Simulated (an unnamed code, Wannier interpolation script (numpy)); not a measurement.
**Strain and the Hall conductivities of ScCd**

How sensitive is the Hall response of ScCd to the lattice?

Method: PBE, plane waves, spinors with spin–orbit coupling; Wannier interpolation on the unnamed code's states.

## Step 1: Set-up

It takes space group Pm-3m (No. 221, cubic). Conventional cell: a = 3.526 Å, b = 3.526 Å, c = 3.526 Å, α = 90.00°, β = 90.00°, γ = 90.00°. Nearest to Sc lie 8 Cd at 3.05 Å. Nearest to Cd lie 8 Sc at 3.05 Å. Farther neighbours are not listed.

The cell is taken from the Materials Project. The cell comes from a database of computed structures and need not be a phase that has been made.

## Step 2: Self-consistent run, the unnamed code

A spin Hall current needs spin–orbit coupling here, so the states are spinors from the start. The run fixes the density and the energy scale for the windows of the Wannier step. A path through the zone is solved too, as a test for the model.

input.yaml

```yaml
crystal:
  lattice:
    - [3.52625559, 0.0, 0.0]
    - [0.0, 3.52625559, 0.0]
    - [0.0, 0.0, 3.52625559]
  atoms:
    - { symbol: Sc, position: [0.5, 0.5, 0.5] }
    - { symbol: Cd, position: [0.0, 0.0, 0.0] }
kpoints:
  mp_grid: { grid: [6, 6, 6] }
  band_path:
    path:
      - [0.0, 0.0, 0.0]
      - [0.0, 0.5, 0.0]
      - [0.5, 0.5, 0.0]
      - [0.0, 0.0, 0.0]
      - [0.5, 0.5, 0.5]
      - [0.0, 0.5, 0.0]
    npoints: 15
scf:
  occupations: { method: fermi_dirac, width: 0.05 }
  n_extra_bands: 23
  max_iter: 120
hamiltonian:
  xc: pbe
magnetization:
  noncollinear: true
  spin_orbit: true
output:
  write_bands: true
  eigenvalues: true
checkpoint:
  write: ck
```

Run with:

```sh
$ dft run input.yaml --threads 4 --pin off --max-ram 9216MiB --backend cpu --events-out ev --progress --plain --runs-dir out
```

Numbers of over 12 decimals in the logs are rounded to 6 here.

The log of the run:

```text
scf.n_extra_bands = 23 over 31 filled bands (N_el = 31.0): the run solves 54 bands
Engine: dft, x86_64-unknown-linux-gnu
Pseudopotentials: kind: paw_fr
Pseudopotential: Sc, paw_fr, valence charge 11, recommended cutoff 420 eV (normal), Sc.paw#standard-fr
Pseudopotential: Cd, paw_fr, valence charge 20, recommended cutoff 420 eV (normal), Cd.paw#standard-fr
Functional definition: PBE
[...]
k-point 0: bands = [... 27 lower, 5.2531, 12.7111, 12.7111, 12.7111, 12.7111, 14.9379, 14.9379, 14.9379, ... 19 higher]
  k-point 1: bands = [... 27 lower, 5.6409, 12.4680, 12.4680, 12.7137, 12.7137, 14.3924, 14.3924, 14.4426, ... 19 higher]
  k-point 2: bands = [... 27 lower, 6.7978, 10.9259, 10.9259, 12.7191, 12.7191, 13.7226, 13.7226, 13.7823, ... 19 higher]
  k-point 19: bands = [... 27 lower, 10.9421, 11.1206, 11.1206, 11.1206, 11.1206, 13.8262, 13.8262, 15.5574, ... 19 higher]
[key lines of the parts left out:]
SCF converged after 8 iterations
Magnetization: |M| = 0.0000 μB,  M = (+0.0000, +0.0000, +0.0000) μB
Free energy (F): -10393.628494 eV
Fermi energy:    12.574299 eV
```

Elapsed: 5.1 s, on 4 threads of AMD EPYC 9R14 (Zen 4), shared host; peak memory 0.6 GiB.

This step gave:

| Quantity | Value |
| --- | --- |
| Fermi energy | 12.57 eV |

The run, held to time reversal, converged; its Fermi energy lies at 12.57 eV on this program's zero.

## Step 3: Wannier functions

Hall sums need up to millions of k-points, far too many to solve directly. Wannier functions carry the Hamiltonian from a coarse mesh to any point. States in the frozen window are kept exactly on the mesh, and the wide outer window gives the s and p orbitals states to project on.

Trial orbitals: Sc 4s, Sc 4p, Sc 3d, Cd 5s, Cd 5p and Cd 4d (36 spinor functions). The windows are counted from the Fermi energy of the run before: outer to 31.8 eV above it, frozen to 3.0 eV.

input.yaml, the sections that differ from step 2:

```yaml
kpoints:
  mp_grid: { grid: [6, 6, 6] }
checkpoint:
  read: ck
output:
  wannier:
    kmesh: [4, 4, 4]
    projections:
      - { species: Sc, l: s, shell: 4 }
      - { species: Sc, l: p, shell: 4 }
      - { species: Sc, l: d, shell: 3 }
      - { species: Cd, l: s, shell: 5 }
      - { species: Cd, l: p, shell: 5 }
      - { species: Cd, l: d, shell: 4 }
    seedname: w
    disentanglement: { window: [3.37, 44.33], frozen_window: [3.37, 15.57] }
# crystal, scf, hamiltonian, magnetization: as in step 2
```

The log of the run:

```text
Sc: the file doesn't list 4p, so it is added from the neutral free atom; the dataset's partial waves leave at most 6.7e-4 of an orbital's norm unspanned inside its sphere
Cd: the file doesn't list 5p, so it is added from the neutral free atom; the dataset's partial waves leave at most 1.4e-2 of an orbital's norm unspanned inside its sphere
[...]
Crystal: 2 atoms, lattice volume = 43.847 Å³
[...]
k-point 0: bands = [... 27 lower, 5.2531, 12.7110, 12.7110, 12.7110, 12.7110, 14.9379, 14.9379, 14.9379, ... 19 higher]
  k-point 1: bands = [... 27 lower, 5.6409, 12.4680, 12.4680, 12.7137, 12.7137, 14.3924, 14.3924, 14.4426, ... 19 higher]
  k-point 2: bands = [... 27 lower, 6.7978, 10.9259, 10.9259, 12.7191, 12.7191, 13.7226, 13.7226, 13.7823, ... 19 higher]
  k-point 19: bands = [... 27 lower, 10.9421, 11.1206, 11.1206, 11.1206, 11.1206, 13.8261, 13.8261, 15.5574, ... 19 higher]
[key lines of the parts left out:]
SCF converged after 3 iterations
Magnetization: |M| = 0.0000 μB,  M = (+0.0000, +0.0000, +0.0000) μB
Free energy (F): -10393.628494 eV
Fermi energy:    12.574279 eV
```

The job ended after 9.8 s (4 threads; peak memory 0.81 GiB; 32 s of CPU time).

The run warns that some states missed the solver's threshold; the test on the path below shows whether that reached the model.

The run wrote the overlaps, projections and energies for the next step.

## Step 4: Sums over the zone

Now the model is summed over the zone. Several meshes show the convergence; the finer ones use the symmetry of the state to skip equivalent points.

A script picks the subspace from the projections, lowers the spread by a short descent, and takes spin and orbital operators from the orthonormalised projections. Pairs of states closer than 0.02 eV are damped in the spin and orbital sums (the key broadening serves the optics alone). Meshes are rounded to multiples of the Wannier mesh, and the results are averaged over the point group, which imposes its zeros and equalities. The tops of the windows are set anew from the energies on the Wannier mesh. The key l_leaves_out drops the listed p shells from the orbital operator. 

berry.in

```
seed = w
model = projections
fermi_energy = 12.57430
temperature = 100
threads = 4
electrons = 15
meshes = 28 28 28  60 60 60  88 88 88
reduce_mesh = true
outer_window = 3.37 43.97
frozen_window = 3.37 15.57
subspace_iterations = 15
spread_steps = 150
start = atomic
l_leaves_out = 2 5  # p shells of the metals
broadening = 0.05
bands_file = bands.tsv
path = 0 0 0  0 0.5 0  0.5 0.5 0  0 0 0  0.5 0.5 0.5  0 0.5 0
check_window = 1.5
```

Run with:

```sh
$ python berry.py berry.in
```

The log of the run:

```text
Wannier interpolation of Berry-phase quantities

 bands 92, functions 36, k-points 64 (4 4 4), neighbours 6
 states in the outer window: 64 to 74; frozen: 22 to 24
 subspace: Omega_I = 30.0218 A^2 after 15 iterations; least singular value of the projections 1.06e-01; spread descent 31 steps; share on the trial orbitals 0.9878
 total spread 49.0738 A^2
   n      centre (A)                     spread (A^2)
   1    1.7631    1.7631    1.7631     1.7967
   2    1.7631    1.7631    1.7631     1.7967
   3    1.7631    1.7631    1.7631     2.3260
   4    1.7631    1.7631    1.7631     2.3260
   5    1.7631    1.7631    1.7631     2.3259
   6    1.7631    1.7631    1.7631     2.3259
[...]
sums are averaged over 96 operations of the point group (48 with time reversal)
 Fermi level of the model for 15 electrons at 100 K: 12.5889 eV (+15 meV from the typed one)

 bands on the path within 1.5 eV of the Fermi level: miss against the run's own, r.m.s. 23.4 meV, largest 89 meV (826 levels)
 model ready after 6 s

 anomalous Hall conductivity at the Fermi level (S/cm)
   mesh            T = 0: yz          zx          xy    |  T: yz          zx          xy       seconds   points summed
   28   28   28          0.0         0.0         0.0  |         0.0         0.0         0.0       9.4     21952
   60   60   60          0.0         0.0         0.0  |         0.0         0.0         0.0       3.4      7680
   88   88   88          0.0         0.0         0.0  |         0.0         0.0         0.0       9.8     23296
 mesh 28 28 28: spin Hall z:xy x:yz y:zx      29.2      29.2      29.2; orbital    1434.9    1434.9    1434.9; Nernst   0.000   0.000   0.000
 mesh 60 60 60: spin Hall z:xy x:yz y:zx      25.1      25.1      25.1; orbital    1421.1    1421.1    1421.1; Nernst   0.000   0.000   0.000
 mesh 88 88 88: spin Hall z:xy x:yz y:zx      24.9      24.9      24.9; orbital    1423.3    1423.3    1423.3; Nernst   0.000   0.000   0.000
 largest part removed by the averaging on the shifted mesh 28 28 28 (noise of model and mesh): ahc 0, shc 39, ohc 101

 at the Fermi level, T = 100 K: states below 15.000, density of states 1.709 /eV a cell
[...]
plasma energies xx yy zz (eV):    4.269    4.269    4.269
[...]
spin Hall conductivity ((hbar/e) S/cm); rows current, columns field
   x         0.0        0.0        0.0
             0.0        0.0       24.9
             0.0      -24.9        0.0
   y         0.0        0.0      -24.9
             0.0        0.0        0.0
            24.9        0.0        0.0
   z         0.0       24.9        0.0
           -24.9        0.0        0.0
             0.0        0.0        0.0
 orbital (atom-centred) Hall conductivity ((hbar/e) S/cm); rows current, columns field
   x         0.0        0.0        0.0
             0.0        0.0     1423.3
             0.0    -1423.3        0.0
   y         0.0        0.0    -1423.3
             0.0        0.0        0.0
          1423.3        0.0        0.0
   z         0.0     1423.3        0.0
         -1423.3        0.0        0.0
             0.0        0.0        0.0
[...]
done after 28 s
```

It took 29 s on 4 threads; peak memory 0.34 GiB.

The model follows the run's bands within 1.5 eV of the Fermi energy to 23 meV r.m.s. and 89 meV at worst, inside the 50 and 400 meV that were set as limits.

On the meshes from coarse to fine the spin Hall component z:xy at 100 K reads 29, 25 and 25 (hbar/e) S/cm. The value is small.

T = 100 K, mesh [88, 88, 88]. Spin Hall conductivity, z:xy = x:yz = y:zx against shift of the Fermi energy, zero at the neutral filling:

```csv
shift of the Fermi energy (eV),"spin Hall conductivity, z:xy = x:yz = y:zx ((hbar/e) S/cm)"
-1.50,72.5
-1.40,17
-1.35,5.5
-1.25,-10.1
-1.20,-24.8
-1.10,-93
-1.00,-150
-0.95,-164
-0.85,-107
-0.75,66.1
-0.70,107
-0.60,117
-0.55,122
-0.45,129
-0.35,131
-0.30,132
-0.20,135
-0.10,114
-0.05,76.5
0.00,24.9
0.05,-23
0.10,-55.3
0.20,-4
0.30,-2.2
0.35,0.2
0.45,46.2
0.55,-12.7
0.60,-16.5
0.70,-33.7
0.75,-47.7
0.85,-110
0.95,-269
1.00,-264
1.10,-359
1.20,-245
1.25,-142
1.35,-96.7
1.40,-77.2
1.50,-46.6
```

## Step 5: The state with spin–orbit coupling, the unnamed code

The cell is changed (volume strain -0.060, counted from the unstrained cell), and the chain is run anew.

The cell differs from the one that the last finished run ended in (a 3.526 → 3.454 Å, b 3.526 → 3.454 Å, c 3.526 → 3.454 Å).

input.yaml, the sections that differ from step 3:

```yaml
crystal:
  lattice:
    - [3.45427099, 0.0, 0.0]
    - [0.0, 3.45427099, 0.0]
    - [0.0, 0.0, 3.45427099]
  atoms:
    - { symbol: Sc, position: [0.5, 0.5, 0.5] }
    - { symbol: Cd, position: [0.0, 0.0, 0.0] }
kpoints:
  mp_grid: { grid: [6, 6, 6] }
  band_path:
    path:
      - [0.0, 0.0, 0.0]
      - [0.0, 0.5, 0.0]
      - [0.5, 0.5, 0.0]
      - [0.0, 0.0, 0.0]
      - [0.5, 0.5, 0.5]
      - [0.0, 0.5, 0.0]
    npoints: 15
output:
  write_bands: true
  eigenvalues: true
checkpoint:
  write: ck
# scf, hamiltonian, magnetization: as in step 3
```

Run with:

```sh
$ dft run input.yaml --threads 4 --pin off --max-ram 9216MiB --backend cpu --events-out ev --progress --plain --runs-dir out
```

The log of the run:

```text
[...]
Crystal: 2 atoms, lattice volume = 41.216 Å³
Basis set: ecut = 420 eV, 799 PW (Γ)
Bands: 54, of which v1, the nominal top of the filled ones, is band 31 counted from 1 (30 counted from 0)
Symmetry: 48 space group operations + 48 with time reversal
[...]
k-points: 20 of 216
Projection manifold: j_resolved (fully-relativistic pseudo-atomic orbitals)
[...]
k-point 0: bands = [... 27 lower, 5.9502, 13.6955, 13.6955, 13.6955, 13.6955, 16.1095, 16.1095, 16.1095, ... 19 higher]
  k-point 1: bands = [... 27 lower, 6.3605, 13.4532, 13.4532, 13.6880, 13.6880, 15.5005, 15.5005, 15.5556, ... 19 higher]
  k-point 2: bands = [... 27 lower, 7.5850, 11.8797, 11.8797, 13.6719, 13.6719, 14.7653, 14.7653, 14.8300, ... 19 higher]
  k-point 19: bands = [... 27 lower, 11.7683, 11.9626, 11.9626, 11.9626, 11.9626, 15.0738, 15.0738, 16.7785, ... 19 higher]
[key lines of the parts left out:]
SCF converged after 8 iterations
Magnetization: |M| = 0.0000 μB,  M = (+0.0000, +0.0000, +0.0000) μB
Free energy (F): -10393.575932 eV
Fermi energy:    13.553968 eV
```

The job ended after 4 s (4 threads; peak memory 0.59 GiB; 15 s of CPU time).

Numbers from this step:

```yaml
fermi_energy: 13.55 eV
```

The run, held to time reversal, converged; its Fermi energy lies at 13.55 eV on this program's zero.

## Step 6: Overlaps and projections

The Wannier step is made anew for this run.

Trial orbitals: Sc 4s, Sc 4p, Sc 3d, Cd 5s, Cd 5p and Cd 4d (36 spinor functions). The windows are counted from the Fermi energy of the run before: outer to 33.1 eV above it, frozen to 3.0 eV.

input.yaml, the sections that differ from step 5:

```yaml
kpoints:
  mp_grid: { grid: [6, 6, 6] }
checkpoint:
  read: ck
output:
  wannier:
    kmesh: [4, 4, 4]
    projections:
      - { species: Sc, l: s, shell: 4 }
      - { species: Sc, l: p, shell: 4 }
      - { species: Sc, l: d, shell: 3 }
      - { species: Cd, l: s, shell: 5 }
      - { species: Cd, l: p, shell: 5 }
      - { species: Cd, l: d, shell: 4 }
    seedname: w
    disentanglement:
      window: [4.2, 46.65]
      frozen_window: [4.2, 16.55]
      conv_tol: 1.0e-07
      mix: 0.5
    minimise: true
    conv_tol: 1.0e-05
    max_iter: 1500
    write_tb: true
# crystal, scf, hamiltonian, magnetization: as in step 5
```

The log of the run:

```text
[...]
Crystal: 2 atoms, lattice volume = 41.216 Å³
Basis set: ecut = 420 eV, 799 PW (Γ)
Bands: 54, of which v1, the nominal top of the filled ones, is band 31 counted from 1 (30 counted from 0)
Symmetry: 48 space group operations + 48 with time reversal
[...]
k-points: 20 of 216
Projection manifold: j_resolved (fully-relativistic pseudo-atomic orbitals)
[...]
k-point 2: bands = [... 27 lower, 7.5850, 11.8797, 11.8797, 13.6719, 13.6719, 14.7653, 14.7653, 14.8300, ... 19 higher]
  k-point 19: bands = [... 27 lower, 11.7683, 11.9626, 11.9626, 11.9626, 11.9626, 15.0738, 15.0738, 16.7785, ... 19 higher]
Wannier search: line search 1 of at most 1500: gauge-dependent spread (as the search counts it) 18.7284451 Å², largest recent change 7.0e0 Å² and fall left 5.2e-2 Å² against conv_tol 1.0e-5 Å², 0 stops escaped
[key lines of the parts left out:]
SCF converged after 3 iterations
Magnetization: |M| = 0.0000 μB,  M = (+0.0000, +0.0000, +0.0000) μB
Free energy (F): -10393.575932 eV
Fermi energy:    13.553943 eV
```

Run time: 13 s. Hardware: 4 threads; peak memory 0.8 GiB; 39 s of CPU time.

Numbers from this step:

```
gauge-invariant spread                         : 29.48 Å²
total spread                                   : 36.47 Å²
line searches of the spread                    : 36
subspace iterations                            : 72
mean miss of frozen states between mesh points : 0.003323 eV
```

The run warns that some states missed the solver's threshold; the test on the path below shows whether that reached the model.

## Step 7: Interpolation on dense meshes

The script again builds its own model from the overlaps and sums it.

berry.in

```
seed = w
model = projections
fermi_energy = 13.55397
temperature = 100
threads = 4
electrons = 15
meshes = 24 24 24  48 48 48  72 72 72
reduce_mesh = true
outer_window = 4.2 46.35
frozen_window = 4.2 16.55
subspace_iterations = 15
spread_steps = 150
start = atomic
l_leaves_out = 2 5  # p shells of the metals
broadening = 0.2
bands_file = bands.tsv
path = 0 0 0  0 0.5 0  0.5 0.5 0  0 0 0  0.5 0.5 0.5  0 0.5 0
check_window = 1.5
```

Run with:

```sh
$ python berry.py berry.in
```

The log of the run:

```text
Wannier interpolation of Berry-phase quantities

 bands 92, functions 36, k-points 64 (4 4 4), neighbours 6
 states in the outer window: 64 to 74; frozen: 18 to 22
 subspace: Omega_I = 29.4714 A^2 after 15 iterations; least singular value of the projections 9.27e-02; spread descent 41 steps; share on the trial orbitals 0.9872
 total spread 48.0780 A^2
   n      centre (A)                     spread (A^2)
   1    1.7271    1.7271    1.7271     1.7619
   2    1.7271    1.7271    1.7271     1.7619
   3    1.7271    1.7271    1.7271     2.2667
   4    1.7271    1.7271    1.7271     2.2667
   5    1.7271    1.7271    1.7271     2.2666
   6    1.7271    1.7271    1.7271     2.2666
[...]
sums are averaged over 96 operations of the point group (48 with time reversal)
 Fermi level of the model for 15 electrons at 100 K: 13.5677 eV (+14 meV from the typed one)

 bands on the path within 1.5 eV of the Fermi level: miss against the run's own, r.m.s. 23.0 meV, largest 70 meV (742 levels)
 model ready after 6 s

 anomalous Hall conductivity at the Fermi level (S/cm)
   mesh            T = 0: yz          zx          xy    |  T: yz          zx          xy       seconds   points summed
   24   24   24          0.0         0.0         0.0  |         0.0         0.0         0.0       6.0     13824
   48   48   48          0.0         0.0         0.0  |         0.0         0.0         0.0       2.4      5376
   72   72   72          0.0         0.0         0.0  |         0.0         0.0         0.0       6.2     14080
 mesh 24 24 24: spin Hall z:xy x:yz y:zx      18.8      18.8      18.8; orbital    1494.9    1494.9    1494.9; Nernst   0.000   0.000   0.000
 mesh 48 48 48: spin Hall z:xy x:yz y:zx      29.6      29.6      29.6; orbital    1455.7    1455.7    1455.7; Nernst   0.000   0.000   0.000
 mesh 72 72 72: spin Hall z:xy x:yz y:zx      27.1      27.1      27.1; orbital    1475.6    1475.6    1475.6; Nernst   0.000   0.000   0.000
 largest part removed by the averaging on the shifted mesh 24 24 24 (noise of model and mesh): ahc 0, shc 29, ohc 124

 at the Fermi level, T = 100 K: states below 15.001, density of states 1.690 /eV a cell
[...]
plasma energies xx yy zz (eV):    4.355    4.355    4.355
[...]
spin Hall conductivity ((hbar/e) S/cm); rows current, columns field
   x         0.0        0.0        0.0
             0.0        0.0       27.1
             0.0      -27.1        0.0
   y         0.0        0.0      -27.1
             0.0        0.0        0.0
            27.1        0.0        0.0
   z         0.0       27.1        0.0
           -27.1        0.0        0.0
             0.0        0.0        0.0
 orbital (atom-centred) Hall conductivity ((hbar/e) S/cm); rows current, columns field
   x         0.0        0.0        0.0
             0.0        0.0     1475.6
             0.0    -1475.6        0.0
   y         0.0        0.0    -1475.6
             0.0        0.0        0.0
          1475.6        0.0        0.0
   z         0.0     1475.6        0.0
         -1475.6        0.0        0.0
             0.0        0.0        0.0
[...]
done after 20 s
```

Run time: 21 s. Hardware: 4 threads; peak memory 0.33 GiB; 68 s of CPU time.

The model follows the run's bands within 1.5 eV of the Fermi energy to 23 meV r.m.s. and 70 meV at worst, inside the 50 and 400 meV that were set as limits.

On the meshes from coarse to fine the spin Hall component z:xy at 100 K reads 19, 30 and 27 (hbar/e) S/cm. The value is small, and the last step changes it by about 2.

(Continued in part 2 of 2.)

[Logs and program files are shortened in this print: banners, set-up blocks, solver, clock and traceback lines can be left out without a mark of their own.]

[Logs are printed without paths, hosts, clocks, repeated set-up lines and the standing remarks that a program may print on its own settings, such as how far it seeks lower states.]

[Hosts, paths, dates, database ids (printed as entryN), source tags and the programs' standing remarks are cut or masked in the printed files.]

[Where a cell is said to come from a database of computed structures, the database is the Materials Project.]

[Lattice constants of own cells that a recipe calls measured were typed without a cited source.]
